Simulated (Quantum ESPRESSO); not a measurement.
# NaI (Fm-3m): what a setting does to the phonons, part 2 of 2

Which settings are enough for the phonons of NaI (Fm-3m)?

Quantum ESPRESSO 7.5; DFT LDA, scalar-relativistic, plane waves, PseudoDojo norm-conserving pseudopotentials.

So far. Step 31 (The series together: k divisions): The optical modes lie up to 8.8 cm⁻¹ from the reference run of the series, and 0.01 cm⁻¹ in the run next to it. These are the frequencies of ph.x before the sum rule. Step 33 (Linear response at Γ, ecutrho 352 Ry): The highest optical mode without the LO-TO term lies at 130.6 cm⁻¹. The relaxed cell has a = 6.262 Å (conventional setting).

## (34) Ground state, ecutrho 528 Ry

Input file scf.in:

```
 &control
    calculation='scf',
    prefix='x',
    outdir='./tmp',
    pseudo_dir='./pseudo',
    tprnfor=.true.,
    tstress=.true.,
 /
 &system
    ibrav=2,
    celldm(1)=11.83403079,
    nat=2,
    ntyp=2,
    ecutwfc=88.0,
    ecutrho=528.0,
    occupations='fixed',
    nbnd=10,
 /
 &electrons
    conv_thr=1.0d-12,
    mixing_beta=0.7,
    electron_maxstep=100,
 /
ATOMIC_SPECIES
 Na     22.9898  Na.upf
 I     126.9045  I.upf
ATOMIC_POSITIONS crystal
 Na     0.000000000   0.000000000   0.000000000
 I      0.500000000   0.500000000   0.500000000
K_POINTS automatic
 8 8 8 0 0 0
```

Run with:

```sh
$ OMP_NUM_THREADS=1 mpirun -n 8 pw.x -nk 8 -in scf.in > scf.out
```

Elapsed: 11 s, on 8 MPI ranks of Intel Xeon at 2.70GHz, shared host.

## (35) Linear response at Γ, ecutrho 528 Ry

It starts from a fresh copy of the ground state of step 34.

Input file ph.in:

```
phonons
 &inputph
    prefix='x',
    outdir='./tmp',
    fildyn='s.dyn',
    tr2_ph=1.0d-18,
    epsil=.true.,
 /
0.000000000000 0.000000000000 0.000000000000
```

Run with:

```sh
$ OMP_NUM_THREADS=1 mpirun -n 8 ph.x -nk 8 -in ph.in > ph.out
```

Run time: 3.1 min. Hardware: 8 MPI ranks; 25 min of CPU time.

The highest optical mode without the LO-TO term lies at 130.3 cm⁻¹, -0.3 from the run before.

## (36) Ground state, ecutrho 704 Ry

scf.in, as its differences from that of step 34:

```diff
@@ -14,3 +14,3 @@
     ecutwfc=88.0,
-    ecutrho=528.0,
+    ecutrho=704.0,
     occupations='fixed',
```

Run with:

```sh
$ OMP_NUM_THREADS=1 mpirun -n 8 pw.x -nk 8 -in scf.in > scf.out
```

Run time: 12 s. Hardware: 8 MPI ranks.

## (37) Linear response at Γ, ecutrho 704 Ry

It starts from a fresh copy of the ground state of step 36.

ph.in is that of step 35.

Run with:

```sh
$ OMP_NUM_THREADS=1 mpirun -n 8 ph.x -nk 8 -in ph.in > ph.out
```

Elapsed: 2.9 min, on 8 MPI ranks; 23 min of CPU time.

The highest optical mode without the LO-TO term lies at 130.3 cm⁻¹, -0.0 from the run before.

## (38) Ground state, ecutrho 880 Ry

scf.in, as its differences from that of step 36:

```diff
@@ -14,3 +14,3 @@
     ecutwfc=88.0,
-    ecutrho=704.0,
+    ecutrho=880.0,
     occupations='fixed',
```

Run with:

```sh
$ OMP_NUM_THREADS=1 mpirun -n 8 pw.x -nk 8 -in scf.in > scf.out
```

Run time: 11 s. Hardware: 8 MPI ranks.

## (39) Linear response at Γ, ecutrho 880 Ry

It starts from a fresh copy of the ground state of step 38.

ph.in is that of step 37.

Run with:

```sh
$ OMP_NUM_THREADS=1 mpirun -n 8 ph.x -nk 8 -in ph.in > ph.out
```

The job ended after 2.8 min (8 MPI ranks; 22 min of CPU time).

The highest optical mode without the LO-TO term lies at 130.4 cm⁻¹, +0.1 from the run before.

## (40) Ground state, ecutrho 1056 Ry

scf.in, as its differences from that of step 38:

```diff
@@ -14,3 +14,3 @@
     ecutwfc=88.0,
-    ecutrho=880.0,
+    ecutrho=1056.0,
     occupations='fixed',
```

Run with:

```sh
$ OMP_NUM_THREADS=1 mpirun -n 8 pw.x -nk 8 -in scf.in > scf.out
```

Run time: 9.5 s. Hardware: 8 MPI ranks.

## (41) Zone-centre response, ecutrho 1056 Ry

It starts from a fresh copy of the ground state of step 40.

ph.in is that of step 39.

Run with:

```sh
$ OMP_NUM_THREADS=1 mpirun -n 8 ph.x -nk 8 -in ph.in > ph.out
```

The job ended after 2.7 min (8 MPI ranks; 21 min of CPU time).

The highest optical mode without the LO-TO term lies at 130.4 cm⁻¹, +0.0 from the run before.

## (42) The series together: ecutrho/ecutwfc

No sum rule. Series, by row:

```csv
ecutrho/ecutwfc,mode 1 (cm⁻¹),mode 2 (cm⁻¹),mode 3 (cm⁻¹),mode 4 (cm⁻¹),mode 5 (cm⁻¹),mode 6 (cm⁻¹),mean ε∞,pressure (GPa),CPU time (s)
4,3.66,3.66,3.66,130.6,130.6,130.6,3.643,0,1096
6,0.7,0.7,0.7,130.3,130.3,130.3,3.643,0,1574
8,0.33,0.33,0.33,130.3,130.3,130.3,3.643,0,1456
10,2.16,2.16,2.16,130.4,130.4,130.4,3.643,0,1388
12,2.16,2.16,2.16,130.4,130.4,130.4,3.643,0,1350
```

Shifts of the modes along the series. The frequency less that of the tightest run, optical mode 1 by ecutrho/ecutwfc:

```csv
ecutrho/ecutwfc,"frequency less that of the tightest run, optical mode 1 (cm⁻¹)"
4.00,0.2
6.00,-0.07
8.00,-0.08
10.00,0
12.00,0
```

The optical modes lie up to 0.2 cm⁻¹ from the reference run of the series, and 0.00 cm⁻¹ in the run next to it. These are the frequencies of ph.x before the sum rule.

## (43) Self-consistent run for the response, conv_thr 0.0001 Ry

scf.in, as its differences from that of step 40:

```diff
@@ -14,3 +14,2 @@
     ecutwfc=88.0,
-    ecutrho=1056.0,
     occupations='fixed',
@@ -19,3 +18,3 @@
  &electrons
-    conv_thr=1.0d-12,
+    conv_thr=1.0d-04,
     mixing_beta=0.7,
```

Run with:

```sh
$ OMP_NUM_THREADS=1 mpirun -n 8 pw.x -nk 8 -in scf.in > scf.out
```

Elapsed: 3.1 s, on 8 MPI ranks.

## (44) Linear response at Γ, conv_thr 0.0001 Ry

A loose ground state leaves noise in the wavefunctions that the response inherits.

It starts from a fresh copy of the ground state of step 43.

ph.in is that of step 41.

Run with:

```sh
$ OMP_NUM_THREADS=1 mpirun -n 8 ph.x -nk 8 -in ph.in > ph.out
```

The job ended after 86 s (8 MPI ranks).

## (45) Ground state, conv_thr 1e-06 Ry

scf.in, as its differences from that of step 43:

```diff
@@ -18,3 +18,3 @@
  &electrons
-    conv_thr=1.0d-04,
+    conv_thr=1.0d-06,
     mixing_beta=0.7,
```

Run with:

```sh
$ OMP_NUM_THREADS=1 mpirun -n 8 pw.x -nk 8 -in scf.in > scf.out
```

Wall time 4.5 s (8 MPI ranks).

## (46) Linear response at Γ, conv_thr 1e-06 Ry

It starts from a fresh copy of the ground state of step 45.

ph.in is that of step 44.

Run with:

```sh
$ OMP_NUM_THREADS=1 mpirun -n 8 ph.x -nk 8 -in ph.in > ph.out
```

It took 92 s on 8 MPI ranks.

## (47) Self-consistent run for the response, conv_thr 1e-08 Ry

scf.in, as its differences from that of step 45:

```diff
@@ -18,3 +18,3 @@
  &electrons
-    conv_thr=1.0d-06,
+    conv_thr=1.0d-08,
     mixing_beta=0.7,
```

Run with:

```sh
$ OMP_NUM_THREADS=1 mpirun -n 8 pw.x -nk 8 -in scf.in > scf.out
```

It took 4.9 s on 8 MPI ranks; 37 s of CPU time.

## (48) Linear response at Γ, conv_thr 1e-08 Ry

It starts from a fresh copy of the ground state of step 47.

ph.in is that of step 46.

Run with:

```sh
$ OMP_NUM_THREADS=1 mpirun -n 8 ph.x -nk 8 -in ph.in > ph.out
```

Elapsed: 92 s, on 8 MPI ranks.

## (49) Self-consistent run for the response, conv_thr 1e-10 Ry

scf.in, as its differences from that of step 47:

```diff
@@ -18,3 +18,3 @@
  &electrons
-    conv_thr=1.0d-08,
+    conv_thr=1.0d-10,
     mixing_beta=0.7,
```

Run with:

```sh
$ OMP_NUM_THREADS=1 mpirun -n 8 pw.x -nk 8 -in scf.in > scf.out
```

It took 8.7 s on 8 MPI ranks.

## (50) Linear response at Γ, conv_thr 1e-10 Ry

It starts from a fresh copy of the ground state of step 49.

ph.in is that of step 48.

Run with:

```sh
$ OMP_NUM_THREADS=1 mpirun -n 8 ph.x -nk 8 -in ph.in > ph.out
```

It took 1.9 min on 8 MPI ranks.

The highest optical mode without the LO-TO term lies at 130.3 cm⁻¹, -4.1 from the run before; 22 response iterations.

## (51) Self-consistent run for the response, conv_thr 1e-12 Ry

scf.in, as its differences from that of step 49:

```diff
@@ -18,3 +18,3 @@
  &electrons
-    conv_thr=1.0d-10,
+    conv_thr=1.0d-12,
     mixing_beta=0.7,
```

Run with:

```sh
$ OMP_NUM_THREADS=1 mpirun -n 8 pw.x -nk 8 -in scf.in > scf.out
```

Run time: 5.8 s. Hardware: 8 MPI ranks.

## (52) Linear response at Γ, conv_thr 1e-12 Ry

It starts from a fresh copy of the ground state of step 51.

ph.in is that of step 50.

Run with:

```sh
$ OMP_NUM_THREADS=1 mpirun -n 8 ph.x -nk 8 -in ph.in > ph.out
```

Elapsed: 91 s, on 8 MPI ranks; 12 min of CPU time.

The highest optical mode without the LO-TO term lies at 130.6 cm⁻¹, +0.3 from the run before; 22 response iterations.

## (53) The series together: conv_thr

No sum rule. Series, by row:

```
conv_thr (Ry)  mode 1 (cm⁻¹)  mode 2 (cm⁻¹)  mode 3 (cm⁻¹)  mode 4 (cm⁻¹)  mode 5 (cm⁻¹)  mode 6 (cm⁻¹)  mean ε∞  pressure (GPa)  CPU time (s)
      1.00e-4         -53.83         -53.83         -53.83          97.08          97.08          97.08    3.629            0.16         708.2
      1.00e-6         -33.36         -33.36         -33.36          112.2          112.2          112.2    3.642           -0.01         764.1
      1.00e-8          13.12          13.12          13.12          134.4          134.4          134.4    3.643               0         770.1
     1.00e-10           0.73           0.73           0.73          130.3          130.3          130.3    3.643               0         963.4
     1.00e-12           3.66           3.66           3.66          130.6          130.6          130.6    3.643               0           771
```

Shifts of the modes along the series. The frequency less that of the tightest run, optical mode 1 by log10 conv_thr:

```csv
log10 conv_thr,"frequency less that of the tightest run, optical mode 1 (cm⁻¹)"
-12.00,0
-10.00,-0.27
-8.00,3.83
-6.00,-18.4
-4.00,-33.5
```

The optical modes lie up to 33.5 cm⁻¹ from the reference run of the series, and 0.27 cm⁻¹ in the run next to it. These are the frequencies of ph.x before the sum rule.

## (54) Linear response at Γ, tr2_ph 1e-08

tr2_ph bounds the squared change of the induced potential; errors in the frequencies go with its root.

It starts from a fresh copy of the ground state of step 51.

ph.in, as its differences from that of step 52:

```diff
@@ -5,3 +5,3 @@
     fildyn='s.dyn',
-    tr2_ph=1.0d-18,
+    tr2_ph=1.0d-08,
     epsil=.true.,
```

The job ended after 44 s (8 MPI ranks).

## (55) Zone-centre response, tr2_ph 1e-10

It starts from a fresh copy of the ground state of step 51.

ph.in, as its differences from that of step 54:

```diff
@@ -5,3 +5,3 @@
     fildyn='s.dyn',
-    tr2_ph=1.0d-08,
+    tr2_ph=1.0d-10,
     epsil=.true.,
```

It took 46 s on 8 MPI ranks.

## (56) Zone-centre response, tr2_ph 1e-12

It starts from a fresh copy of the ground state of step 51.

ph.in, as its differences from that of step 55:

```diff
@@ -5,3 +5,3 @@
     fildyn='s.dyn',
-    tr2_ph=1.0d-10,
+    tr2_ph=1.0d-12,
     epsil=.true.,
```

The job ended after 58 s (8 MPI ranks; 7.7 min of CPU time).

## (57) Linear response at Γ, tr2_ph 1e-14

It starts from a fresh copy of the ground state of step 51.

ph.in, as its differences from that of step 56:

```diff
@@ -5,3 +5,3 @@
     fildyn='s.dyn',
-    tr2_ph=1.0d-12,
+    tr2_ph=1.0d-14,
     epsil=.true.,
```

Elapsed: 64 s, on 8 MPI ranks.

## (58) Zone-centre response, tr2_ph 1e-16

It starts from a fresh copy of the ground state of step 51.

ph.in, as its differences from that of step 57:

```diff
@@ -5,3 +5,3 @@
     fildyn='s.dyn',
-    tr2_ph=1.0d-14,
+    tr2_ph=1.0d-16,
     epsil=.true.,
```

Elapsed: 72 s, on 8 MPI ranks; 9.6 min of CPU time.

The highest optical mode without the LO-TO term lies at 130.9 cm⁻¹, +0.1 from the run before; 18 response iterations.

## (59) Zone-centre response, tr2_ph 1e-18

It starts from a fresh copy of the ground state of step 51.

ph.in, as its differences from that of step 58:

```diff
@@ -5,3 +5,3 @@
     fildyn='s.dyn',
-    tr2_ph=1.0d-16,
+    tr2_ph=1.0d-18,
     epsil=.true.,
```

Run time: 89 s. Hardware: 8 MPI ranks; 12 min of CPU time.

The highest optical mode without the LO-TO term lies at 130.6 cm⁻¹, -0.3 from the run before; 22 response iterations.

## (60) Zone-centre response, tr2_ph 1e-20

It starts from a fresh copy of the ground state of step 51.

ph.in, as its differences from that of step 59:

```diff
@@ -5,3 +5,3 @@
     fildyn='s.dyn',
-    tr2_ph=1.0d-18,
+    tr2_ph=1.0d-20,
     epsil=.true.,
```

The job ended after 96 s (8 MPI ranks).

The highest optical mode without the LO-TO term lies at 130.6 cm⁻¹, +0.0 from the run before; 24 response iterations.

## (61) The series together: tr2_ph

No sum rule. Series, by row:

```csv
tr2_ph,mode 1 (cm⁻¹),mode 2 (cm⁻¹),mode 3 (cm⁻¹),mode 4 (cm⁻¹),mode 5 (cm⁻¹),mode 6 (cm⁻¹),mean ε∞,pressure (GPa),CPU time (s)
1.00e-8,-1341,-1341,-1341,292.2,292.2,292.2,3.507,0,416.6
1.00e-10,-175.7,-175.7,-175.7,-21.98,-21.98,-21.98,3.646,0,440
1.00e-12,-1.79,-1.79,-1.79,130.9,130.9,130.9,3.642,0,532
1.00e-14,8.07,8.07,8.07,130.8,130.8,130.8,3.643,0,579.2
1.00e-16,5.62,5.62,5.62,130.9,130.9,130.9,3.643,0,646.7
1.00e-18,3.66,3.66,3.66,130.6,130.6,130.6,3.643,0,776.3
1.00e-20,3.66,3.66,3.66,130.6,130.6,130.6,3.643,0,835.8
```

Shifts of the modes along the series. Table of frequency less that of the tightest run, optical mode 1 by log10 tr2_ph:

| log10 tr2_ph | frequency less that of the tightest run, optical mode 1 (cm⁻¹) |
| --- | --- |
| -20.00 | 0 |
| -18.00 | 0 |
| -16.00 | 0.34 |
| -14.00 | 0.24 |
| -12.00 | 0.27 |
| -10.00 | -306 |
| -8.00 | -1471 |

The loosest runs are far off; in its optical modes the run next to the reference lies 0.00 cm⁻¹ from it.

## (62) Ground state, cheapest settings within 5 cm⁻¹

scf.in, as its differences from that of step 51:

```diff
@@ -13,3 +13,3 @@
     ntyp=2,
-    ecutwfc=88.0,
+    ecutwfc=31.0,
     occupations='fixed',
@@ -18,3 +18,3 @@
  &electrons
-    conv_thr=1.0d-12,
+    conv_thr=1.0d-08,
     mixing_beta=0.7,
@@ -29,2 +29,2 @@
 K_POINTS automatic
- 8 8 8 0 0 0
+ 3 3 3 0 0 0
```

Run with:

```sh
$ OMP_NUM_THREADS=1 mpirun -n 8 pw.x -nk 4 -in scf.in > scf.out
```

It took 1.6 s on 8 MPI ranks.

## (63) Linear response at Γ, cheapest settings within 5 cm⁻¹

Errors of single settings can add up, so the cheapest choices are run together.

It starts from a fresh copy of the ground state of step 62.

ph.in, as its differences from that of step 60:

```diff
@@ -5,3 +5,3 @@
     fildyn='s.dyn',
-    tr2_ph=1.0d-20,
+    tr2_ph=1.0d-12,
     epsil=.true.,
```

Run with:

```sh
$ OMP_NUM_THREADS=1 mpirun -n 8 ph.x -nk 4 -in ph.in > ph.out
```

Wall time 4.5 s (8 MPI ranks).

The highest optical mode without the LO-TO term lies at 131.3 cm⁻¹.

## (64) Self-consistent run for the response, cheapest settings within 1 cm⁻¹

scf.in, as its differences from that of step 62:

```diff
@@ -13,3 +13,3 @@
     ntyp=2,
-    ecutwfc=31.0,
+    ecutwfc=70.0,
     occupations='fixed',
@@ -18,3 +18,3 @@
  &electrons
-    conv_thr=1.0d-08,
+    conv_thr=1.0d-10,
     mixing_beta=0.7,
@@ -29,2 +29,2 @@
 K_POINTS automatic
- 3 3 3 0 0 0
+ 4 4 4 0 0 0
```

Run with:

```sh
$ OMP_NUM_THREADS=1 mpirun -n 8 pw.x -nk 8 -in scf.in > scf.out
```

Wall time 2.4 s (8 MPI ranks).

## (65) Zone-centre response, cheapest settings within 1 cm⁻¹

It starts from a fresh copy of the ground state of step 64.

ph.in is that of step 63.

Run with:

```sh
$ OMP_NUM_THREADS=1 mpirun -n 8 ph.x -nk 8 -in ph.in > ph.out
```

The job ended after 17 s (8 MPI ranks; 2.2 min of CPU time).

The highest optical mode without the LO-TO term lies at 131.4 cm⁻¹, +0.2 from the run before.

## (66) The series together: the cheapest settings

Each setting is the cheapest from which on its series stays within the tolerance of its dearest member. Cheapest settings:

```
tolerance of each series (cm⁻¹)  ecutwfc (Ry)  ecutrho/ecutwfc  k mesh    tr2_ph  conv_thr (Ry)  largest miss against the base (cm⁻¹)  CPU time (s)  CPU time of the base (s)
                              5            31                4   3x3x3  1.00e-12        1.00e-8                                  0.65          43.9                     776.3
                              1            70                4   4x4x4  1.00e-12       1.00e-10                                  0.82         147.9                     776.3
```

## (67) Results

```json
{
 "space group after relaxation": "Fm-3m",
 "volume per atom": "30.7 Å³",
 "gap on the k-mesh": "3.61 eV",
 "highest optical zone-centre mode (no LO-TO term)": "130.3 cm⁻¹",
 "highest mode moved by the LO-TO term": "180.0 cm⁻¹",
 "mean high-frequency dielectric constant": "3.64",
 "largest Born charge in size (third of the trace)": "1.17 e",
 "mean static dielectric constant": "6.95",
 "imaginary optical modes at the zone centre (no q mesh in this session)": "none",
 "shift between the two tightest values of ecutwfc": "0.26 cm⁻¹",
 "shift between the two tightest values of k divisions": "0.010 cm⁻¹",
 "shift between the two tightest values of ecutrho/ecutwfc": "0 cm⁻¹",
 "shift between the two tightest values of conv_thr": "0.27 cm⁻¹",
 "shift between the two tightest values of tr2_ph": "0 cm⁻¹",
 "cheapest settings within 5 cm⁻¹ each": "31 Ry, 3×3×3 k-points, tr2_ph 1e-12"
}
```

**Reading.** The cheapest settings that hold 1 cm⁻¹ one at a time miss the base run by 0.8 cm⁻¹ when run together (acoustic modes at Γ apart), at 19 % of its CPU time. The cheapest settings that hold 5 cm⁻¹ one at a time miss the base run by 0.7 cm⁻¹ when run together (acoustic modes at Γ apart), at 6 % of its CPU time. The step to the tightest tr2_ph moves no mode (acoustic ones at Γ apart) by more than 0.05 cm⁻¹, and from tr2_ph 1e-12 on these modes hold within 1 cm⁻¹ of the tightest run. Over the series in tr2_ph the highest listed mode runs from -22.0 to 292.2 cm⁻¹. The step to the tightest conv_thr moves no mode (acoustic ones at Γ apart) by more than 0.30 cm⁻¹, and from conv_thr 1e-10 on these modes hold within 1 cm⁻¹ of the tightest run. Over the series in conv_thr the highest listed mode runs from 97.1 to 134.4 cm⁻¹. The step to the tightest ecutrho/ecutwfc moves no mode (acoustic ones at Γ apart) by more than 0.05 cm⁻¹, and from ecutrho/ecutwfc 4 on these modes hold within 1 cm⁻¹ of the tightest run. Over the series in ecutrho/ecutwfc the highest listed mode runs from 130.3 to 130.6 cm⁻¹. The step to the tightest k divisions moves no mode (acoustic ones at Γ apart) by more than 0.05 cm⁻¹, and from k divisions 4 on these modes hold within 1 cm⁻¹ of the tightest run. Over the series in k divisions the highest listed mode runs from 121.8 to 130.6 cm⁻¹ and the CPU time spans a factor of 7.1. The step to the tightest ecutwfc moves no mode (acoustic ones at Γ apart) by more than 0.30 cm⁻¹, and from ecutwfc 70 Ry on these modes hold within 1 cm⁻¹ of the tightest run. Over the series in ecutwfc the highest listed mode runs from 130.3 to 132.7 cm⁻¹ and the CPU time spans a factor of 10. At the LDA level the optical modes of NaI (Fm-3m) at the zone centre (no LO-TO term) lie at 130 cm⁻¹. Along the directions run, the highest mode that the macroscopic field moves lies at 180 cm⁻¹. Lattice motion raises the mean dielectric constant from 3.643 to 6.951. Loose values of tr2_ph turn the lowest mode imaginary, an artefact that vanishes at the tightest setting. The Born charge of I is -1.169 e against a formal charge of -1, somewhat above it. The Lyddane-Sachs-Teller relation holds: (ωLO/ωTO)² is 1.91 and ε₀/ε∞ is 1.91. These are harmonic frequencies at zero temperature: anharmonic shifts and linewidths and thermal expansion are left out. Spin-orbit coupling is left out, which can matter for the heavy elements here.

[Host names and launcher messages were left out of these logs when they were recorded.]

[Logs are printed without paths, hosts, clocks, repeated set-up lines and the standing remarks that a program may print on its own settings, such as how far it seeks lower states.]

[Hosts, paths, dates, database ids (printed as entryN), source tags and the programs' standing remarks are cut or masked in the printed files.]
